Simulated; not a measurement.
# W_Al in AlN (F-43m), charge −1, part 2 of 2

Wanted: the geometry of W_Al at charge −1 in AlN (F-43m), and the states that it brings. We take a cell of 54 host atoms with 1 Al taken out and 1 W put in.

Plane-wave PAW DFT, r2SCAN; relaxation and single points of a defect supercell at fixed charge in a uniform background.

So far: The starting structure; Relaxing the atoms, r2SCAN.

### Step 3. Single point on the relaxed structure

Level of this step: plane-wave PAW DFT, r2SCAN; single point of a charged defect supercell on the structure relaxed with r2SCAN; PAW set soft_1.

The relaxed structure is kept and the sampling changed to a 2×2×2 shifted mesh. This run also reports how far each state near the gap is spread, and the spin density at the nuclei.

The sampling is now a 2×2×2 shifted mesh.

The input, qm1_M4.point/input.yaml:

```yaml
crystal:
  checkpoint: "../qm1_M4.relax.run"
  host: checkpoint
total_charge: -1
basis:
  ecutwfc: 500
  xc_grid: 2
hamiltonian:
  xc: r2scan
  pseudopotentials: { kind: paw, paw: { folder: soft_1 } }
kpoints:
  mp_grid: { grid: [2, 2, 2], shift: [0.5, 0.5, 0.5] }
magnetization:
  spin_polarized: true
  initial_magnetization: 4
  spin_locking: { lock_magnetization: hard }
scf:
  occupations: { method: fermi_dirac, width: 0.01 }
  max_iter: 100
output:
  forces: true
  eigenvalues: true
  charged_corrections:
    epsilon: 4.64
    static_epsilon: 8.51
    defect_position: [0.333333, 0.666667, 0.666667]
  eigenstates: { localisation: true }
  populations: true
  efg: {}
  band_densities: [{ bands: [v1, v1] }, { bands: [c1, c1] }]
  write_density: true
  write_potential: true
  volumetric_format: npy
  elf: true
checkpoint:
  read: "../qm1_M4.relax.run"
  write: "../qm1_M4.point.run"
  compress: false
  write_wavefunctions: false
  write_every: 100000
```

Started as:

```sh
$ dft run input.yaml --threads 4 --pin off --max-ram 7536MiB --backend cpu --events-out ev --progress --plain --runs-dir out
```

Numbers of over 12 decimals in the logs are rounded to 6 here.

What it wrote:

```text
[...]
crystal.checkpoint: the structure is that of <dir>, a `relax` run, at its step 8: its result, under r2scan at a charge of -1 e; 54 atoms read, 1 with a starting moment; crystal.structure_sha256 for this input is
W: output.efg is read without spin–orbit coupling, which moves field gradients at and beside such atoms by some per cent and up to a factor of two; PAW files take it under magnetization.noncollinear and magnetization.spin_orbit
[...]
Crystal: 54 atoms, lattice volume = 563.102 Å³
Basis set: ecut = 500 eV, 14331 PW (Γ), exchange–correlation on 144×144×144 points (8 copies of the dense FFT grid, shifted against one another)
Bands: 170, of which v1, the nominal top of the filled ones, is band 114 counted from 1 (113 counted from 0)
Symmetry: 1 space group operations
[...]
k-points: 4 of 8 (time reversal used)
[...]
Stability of the state it starts from, as read at its close in the collinear treatment: not read, because the mixer in use, unlike msr1, does not test its closes by its own steps (another_mixer); its run was given moments
Starting moments: Σ|m| = 4 μB on 1 of 54 sites; this step starts from the density that it was given
[...]
SCF iter  10: F=-34908.352901 eV  HF=-34908.352901 eV  |F-HF|=6.40e-10  |Δ(HF+E_count)|=   2.51e-8  Δρ=1.41e-6 (↑1.29e-6 ↓1.41e-6)  dr2=3.31e-8  dr2_τ=3.48e-10  dr2_m=4.36e-10  M=4.000 μB ∫|m|=4.127 μB  ethr=4.39e-11  ⟨swp⟩=12.9  Hψ=7796  notcnv=0
SCF 1 converged in 10 iterations: F = -34908.352901 eV  dr2 = 3.31e-8
[...]
this state was not tested for a lower state beside it, because the mixer in use, unlike msr1, does not test its closes by its own steps (another_mixer; see scf.mixing.algorithm and scf.lower_state_search)
SCF converged after 10 iterations
Magnetization: 4.0000 μB (116.0000 up, 112.0000 down)
Absolute magnetization: 4.1308 μB (∫|ρ↑−ρ↓|, with the PAW one-centre terms)
[...]
Per-site moments (μB) at R_I (Å): [(0.000867608, 0.772783), (0.00199474, 0.777075), (0.000871347, 0.773295), [... 51 left out ...]
Free energy (F): -34908.352901 eV
[...]
Internal energy: -34908.352901 eV  (E = F + TS)
E sigma→0 (E₀):  -34908.352901 eV
Fermi energy:    10.784421 (↑ 10.784438, ↓ 9.078338) eV
[...]
--- Forces (eV/Å), atoms counted from 1 ---
  atom   1  Al     0.05070516     0.00874066     0.06507904
  atom   2  N     -0.04485521    -0.02010330    -0.02694158
  [... 10 atoms left out ...]
  atom  13  Al     0.10322060    -0.08102165    -0.05069681
  [... 4 atoms left out ...]
  atom  18  N      0.03120641    -0.03727029    -0.04274966
  [... 6 atoms left out ...]
  atom  25  Al    -0.07651910     0.10483884    -0.05162162
  [... 3 atoms left out ...]
  atom  29  Al    -0.00342494     0.08125666    -0.01563408
  atom  30  N     -0.03585215     0.02886766    -0.04279034
  atom  31  Al     0.09186799     0.09219976     0.09558724
  [... 1 atom left out ...]
  atom  33  Al    -0.00178557    -0.00027012     0.06444182
  atom  34  N      0.03789161     0.03764340    -0.07821609
  atom  35  W     -0.04212246    -0.03947204     0.36058674
  atom  36  N     -0.01389338    -0.01469175    -0.10517470
  [... 18 atoms left out ...]
  max |Σ_I F_I| component: 2.50e-3 eV/Å
--- PAW observables at the nuclei: V_zz in 10²¹ V/m², potentials from the cell's mean, atoms counted from 1 ---
  [... 24 lines on atoms farther from the defect left out ...]
  atom  13  Al V_zz =    -0.736179   η = 0.7287   by run symmetry: allowed
            electrostatic potential = -1231.471969 V   contact ρ = 10107.909338 e/Å³   contact ρ_s (e/Å³): all electrons +0.050046, valence +0.049108
  [... 8 lines on atoms farther from the defect left out ...]
  atom  18  N  V_zz =    +0.903572   η = 0.1249   by run symmetry: allowed
[...]
atom  25  Al V_zz =    -0.738095   η = 0.7180   by run symmetry: allowed
[...]
atom  29  Al V_zz =    -0.710213   η = 0.9756   by run symmetry: allowed
[...]
atom  30  N  V_zz =    +0.903504   η = 0.1257   by run symmetry: allowed
[...]
atom  31  Al V_zz =    -0.542616   η = 0.9422   by run symmetry: allowed
[...]
atom  33  Al V_zz =    -0.554032   η = 0.6885   by run symmetry: allowed
[...]
atom  34  N  V_zz =    -0.449813   η = 0.3333   by run symmetry: allowed
[...]
atom  35  W  V_zz =   +17.038740   η = 0.6531   by run symmetry: allowed
[...]
atom  36  N  V_zz =    +0.620502   η = 0.5884   by run symmetry: allowed
[...]
--- Charged-cell corrections in eV (Makov–Payne, q = -1.000 e, ε = 4.640 of the electrons, 8.510 with the ions) ---
[...]
E_corr1          = +0.542727  (monopole, q²α_M/2εL)
  F Makov-Payne    = n/a  (the rows are of the electrons' constant alone; dft place-levels tells what screens the charge)
[...]
--- Band table (eV; the first three rows and the last of 8) ---
[...]
[... further k-points left out ...]
--- Löwdin populations: 54 sites ---
  site symbol       q [e]    m [muB]
     0     Al      1.8971     0.0067
     1      N      6.0568     0.0027
  [... 10 atoms left out ...]
    12     Al      1.9597     0.0860
  [... 4 atoms left out ...]
    17      N      5.9411     0.0632
  [... 6 atoms left out ...]
    24     Al      1.9597     0.0859
  [... 3 atoms left out ...]
    28     Al      1.9562     0.0852
    29      N      5.9412     0.0632
    30     Al      1.9534     0.0638
  [... 1 atom left out ...]
    32     Al      1.9472     0.0572
    33      N      6.0104     0.1181
    34      W     12.9874     2.4632
    35      N      6.0059     0.1106
  [... 18 atoms left out ...]
  spilling = 0.008439 (of n_electrons = 228.000000)
--- Band densities, each state counted as filled ---
  window                                       electrons  max residual (eV)  cut levels
  bands: [v1, v1]                    1.000000 + 1.000000             1.1e-4           0
  bands: [c1, c1]                    1.000000 + 1.000000             1.1e-4           0
```

Wall time 1.9 min (4 threads of Arm Neoverse V1, shared host); peak memory 3.1 GiB; 7.5 min of CPU time.

Under r2SCAN at a 2×2×2 shifted mesh the largest force component on this structure is 0.36 eV/Å, so it isn't at rest in these settings.

From eigenstates.tsv, first k-point; energies on the run's zero. The participation number counts the atoms that a state is spread over, of 54; bands count from 0.

```csv
spin,band,energy (eV),occupation,participation,largest share on,share
down,106,6.702,1.00,25.0,N42,0.10
down,107,6.756,1.00,23.5,N12,0.09
down,108,6.789,1.00,27.3,N32,0.09
down,109,6.857,1.00,24.8,N20,0.08
down,110,7.004,1.00,19.9,N32,0.12
down,111,7.036,1.00,22.4,N32,0.11
down,112,11.665,0.00,9.7,W35,0.29
down,113,11.706,0.00,10.5,W35,0.28
down,114,11.907,0.00,14.9,W35,0.23
down,115,12.205,0.00,4.6,W35,0.45
down,116,12.260,0.00,14.7,W35,0.23
up,110,6.965,1.00,19.8,N32,0.11
up,111,7.000,1.00,21.6,N32,0.11
up,112,9.684,1.00,3.2,W35,0.54
up,113,9.999,1.00,2.7,W35,0.59
up,114,10.174,1.00,8.4,W35,0.30
up,115,10.451,1.00,6.9,W35,0.34
up,116,11.359,0.00,6.7,W35,0.35
up,117,12.193,0.00,44.9,W35,0.05
up,118,12.309,0.00,43.2,Al5,0.04
up,119,12.506,0.00,48.3,Al9,0.04
up,120,12.546,0.00,44.9,W35,0.04
```

Under r2SCAN at the first k-point of a 2×2×2 shifted mesh, the highest filled state is spin up, spread over 7 of 54 atoms, and the lowest empty one, 0.91 eV above it, is spin up, spread over 7 of 54 atoms.

Valence electrons by atom (Löwdin), nearest atoms first, with the excess over far atoms of the same element, which can also hold differences between inequivalent host sites (the log counts sites from 0):

```csv
atom,distance from the centre (Å),electrons,excess
W35,0.18,12.987,-
N34,2.01,6.010,-0.047
N36,2.02,6.006,-0.052
N30,2.11,5.941,-0.117
N18,2.11,5.941,-0.117
Al31,3.05,1.953,0.054
Al33,3.05,1.947,0.048
Al25,3.06,1.960,0.060
```

The largest moments in the atoms' spheres: W35 1.09, N34 0.08, N36 0.07, N30 0.06, N18 0.06, N8 0.03 μB.

Contact couplings A = (2/3) μ0 ge μB gN μN ρs / (2S h), for each element's most abundant magnetic isotope:

```csv
atom,isotope,distance from the centre (Å),contact spin density (e/Å³),A (MHz)
W35,183W,0.18,1.56,10.9
Al47,27Al,3.14,0.251,10.8
Al5,27Al,3.14,0.251,10.8
Al21,27Al,3.12,0.147,6.4
Al51,27Al,3.12,0.147,6.4
Al23,27Al,3.12,0.140,6.0
Al53,27Al,3.12,0.140,6.0
N34,14N,2.01,0.372,4.5
N8,14N,3.66,0.329,3.9
N36,14N,2.02,0.327,3.9
```

Spin density in the ac plane at fractional y = 0.667, through the centre, with atoms of Al and W within 0.45 Å of it.

Ten even steps from '0' (-0.01 e/Å³) to '9' (0.42 e/Å³), each cell a mean:
```
00000000000000000000000000
00011110000000000000000000
00001221000000000000000000
00001343100000000000000000
00001366310000000000000000
00000379840000000000000000
00000258983000000000000000
00001357786200000000000000
00011369999410000000000000
00001246887410000000000000
00000123332110000000000000
00000011100000000000000000
00000000000000000000000000
00000000000000000000000000
00000000000000000000000000
00000000000000000000000000
00000000000000000000000000
00000000000000000000000000
00000000000000000000000000
00000000000000000000000000
00000000000000000000000000
00000000000000000000000000
00000000000000000000000000
00000000000000000000000000
```
Columns run along a (9.3 Å), rows up along c (9.3 Å). Atoms in or near the plane, at fractional coordinates: Al at (0.01, 0.00), Al at (0.00, 0.33), Al at (0.00, 0.66), Al at (0.33, 0.00), Al at (0.33, 0.34), W at (0.32, 0.68), Al at (0.67, 0.00), Al at (0.67, 0.33), Al at (0.67, 0.66).

Valence density in the ac plane at fractional y = 0.667, through the centre, with atoms of Al and W within 0.45 Å of it. It is the smooth field of the valence electrons, not physical close to the nuclei.

Ten steps, logarithmic in the rise over the least value, from '0' (0.1 e/Å³) to '9' (5.5 e/Å³), each cell a mean:
```
00122221001222221001222221
22222222222221112222211122
44432222334431012344321013
45543333345543212355542113
45654455445665322356654223
45555578765665432346665322
24455689986555431135565421
01334589998544331013444320
00223368998532221001222221
22222235787531112222211112
34432223455431012344321012
45553222345543112355542112
45665322345654322356654222
35666432235665422346665422
24555431024555431134555420
02344431002444431013444320
00222221001223221001222221
22221111222221112222211112
34432001344431012344321012
45553211345543112355542112
45665322346664322356654222
35666432245665422346665422
24555431134565431134555420
01344431002344430013444320
```
Columns run along a (9.3 Å), rows up along c (9.3 Å). Atoms in or near the plane, at fractional coordinates: Al at (0.01, 0.00), Al at (0.00, 0.33), Al at (0.00, 0.66), Al at (0.33, 0.00), Al at (0.33, 0.34), W at (0.32, 0.68), Al at (0.67, 0.00), Al at (0.67, 0.33), Al at (0.67, 0.66).

ELF in the ac plane at fractional y = 0.667, through the centre, with atoms of Al and W within 0.45 Å of it. It is the smooth field of the valence electrons, not physical close to the nuclei.

Values, 13 rows by 16 columns, each cell a mean:
```
0.11 0.12 0.32 0.35 0.17 0.08 0.12 0.25 0.28 0.19 0.10 0.12 0.20 0.27 0.22 0.12
0.70 0.60 0.42 0.43 0.38 0.44 0.69 0.62 0.27 0.12 0.47 0.75 0.69 0.34 0.10 0.40
0.74 0.74 0.52 0.28 0.42 0.32 0.63 0.78 0.70 0.28 0.41 0.78 0.79 0.76 0.39 0.32
0.32 0.64 0.52 0.33 0.58 0.50 0.39 0.63 0.77 0.44 0.07 0.50 0.79 0.80 0.68 0.07
0.05 0.16 0.38 0.31 0.56 0.49 0.59 0.24 0.41 0.28 0.05 0.06 0.31 0.49 0.42 0.06
0.54 0.50 0.35 0.40 0.36 0.34 0.33 0.20 0.12 0.11 0.35 0.56 0.49 0.22 0.09 0.26
0.74 0.81 0.69 0.40 0.29 0.41 0.61 0.65 0.49 0.18 0.46 0.78 0.80 0.68 0.28 0.31
0.53 0.80 0.80 0.73 0.17 0.26 0.72 0.79 0.79 0.39 0.18 0.68 0.80 0.81 0.63 0.10
0.08 0.40 0.63 0.62 0.16 0.07 0.24 0.62 0.67 0.39 0.05 0.13 0.52 0.65 0.54 0.05
0.31 0.31 0.21 0.15 0.14 0.31 0.35 0.26 0.20 0.15 0.20 0.31 0.28 0.19 0.14 0.17
0.74 0.81 0.65 0.25 0.20 0.64 0.81 0.73 0.38 0.14 0.49 0.79 0.79 0.54 0.17 0.33
0.67 0.80 0.80 0.69 0.20 0.53 0.80 0.79 0.77 0.34 0.32 0.76 0.79 0.80 0.56 0.18
0.17 0.57 0.69 0.68 0.16 0.12 0.51 0.74 0.76 0.41 0.06 0.31 0.72 0.76 0.65 0.06
```
Columns run along a (9.3 Å), rows up along c (9.3 Å). Atoms in or near the plane, at fractional coordinates: Al at (0.01, 0.00), Al at (0.00, 0.33), Al at (0.00, 0.66), Al at (0.33, 0.00), Al at (0.33, 0.34), W at (0.32, 0.68), Al at (0.67, 0.00), Al at (0.67, 0.33), Al at (0.67, 0.66).

From the caveats of place-levels on the r2SCAN run of this state at a 2×2×2 shifted mesh, each cut to its opening words:

- charge −1 (4 μB): its alignment with the host at atomic sites is doubtful: the mean over the far sites moves by +0.1901 eV from their farther parts to their nearer, more than [...]
- charge −1 (4 μB): flagged: stability check not made

### Step 4. Results

* charge: −1
* total moment: 4.00 μB, locked in the input
* energy gained in the first finished relaxation of this state as set up: 3.59 eV, from the randomly displaced start
* largest displacement from the ideal sites: 0.22 Å
* neighbours of W35: N 2.02, N 2.02, N 2.11, N 2.14, Al 2.93, Al 2.93, Al 2.96, Al 2.96 Å
* move of W35 off its site: 0.18 Å
* highest filled state at the first k-point: spin up, spread over 7 of 54 atoms
* lowest empty state at the first k-point: 0.91 eV above it, spin up, spread over 7 of 54 atoms

What this shows: At charge −1 the cell relaxes by 3.59 eV from its start (a figure that depends in part on that start) in its first finished relaxation; after the last one (r2SCAN) atoms stand up to 0.22 Å from the ideal sites; at the first k-point the highest filled state is spread over 7 of 54 atoms and the lowest empty one lies 0.91 eV above it. place-levels (r2SCAN) holds charge −1 at 4 μB (lowest), 2 μB (0.10 eV over the lowest) and 0 μB (0.41 eV over the lowest), and puts (0/−1) at 4.00 eV above the valence top, with a gap of 3.92 eV. The energy fell by 3.587 eV from the randomly displaced start; against the sites as typed, N18 ends farthest off, by 0.22 Å, once the mean shift is taken out. Against a neutral run at the same places, place-levels reads the difference in charge as narrow (1.13 Å where it is widest against the cell, wide from 1.31 Å); the carrier so read can be that of either run. Keep in mind: r2SCAN makes the gap too small and tends to spread out bound carriers; spin–orbit coupling, which can matter with heavy atoms, is left out; force components of up to 0.36 eV/Å remain in a run at the final settings.

[Logs are printed without paths, hosts, clocks, repeated set-up lines and the standing remarks that a program may print on its own settings, such as how far it seeks lower states.]

[Hosts, paths, dates, database ids (printed as entryN), source tags and the programs' standing remarks are cut or masked in the printed files.]

[A defect's name tells the site on which it was built; relaxed atoms can leave that site.]

[For some hosts the program warned that the k-mesh of the response run may be too coarse for force constants and the static dielectric constant; such warnings are not shown here.]
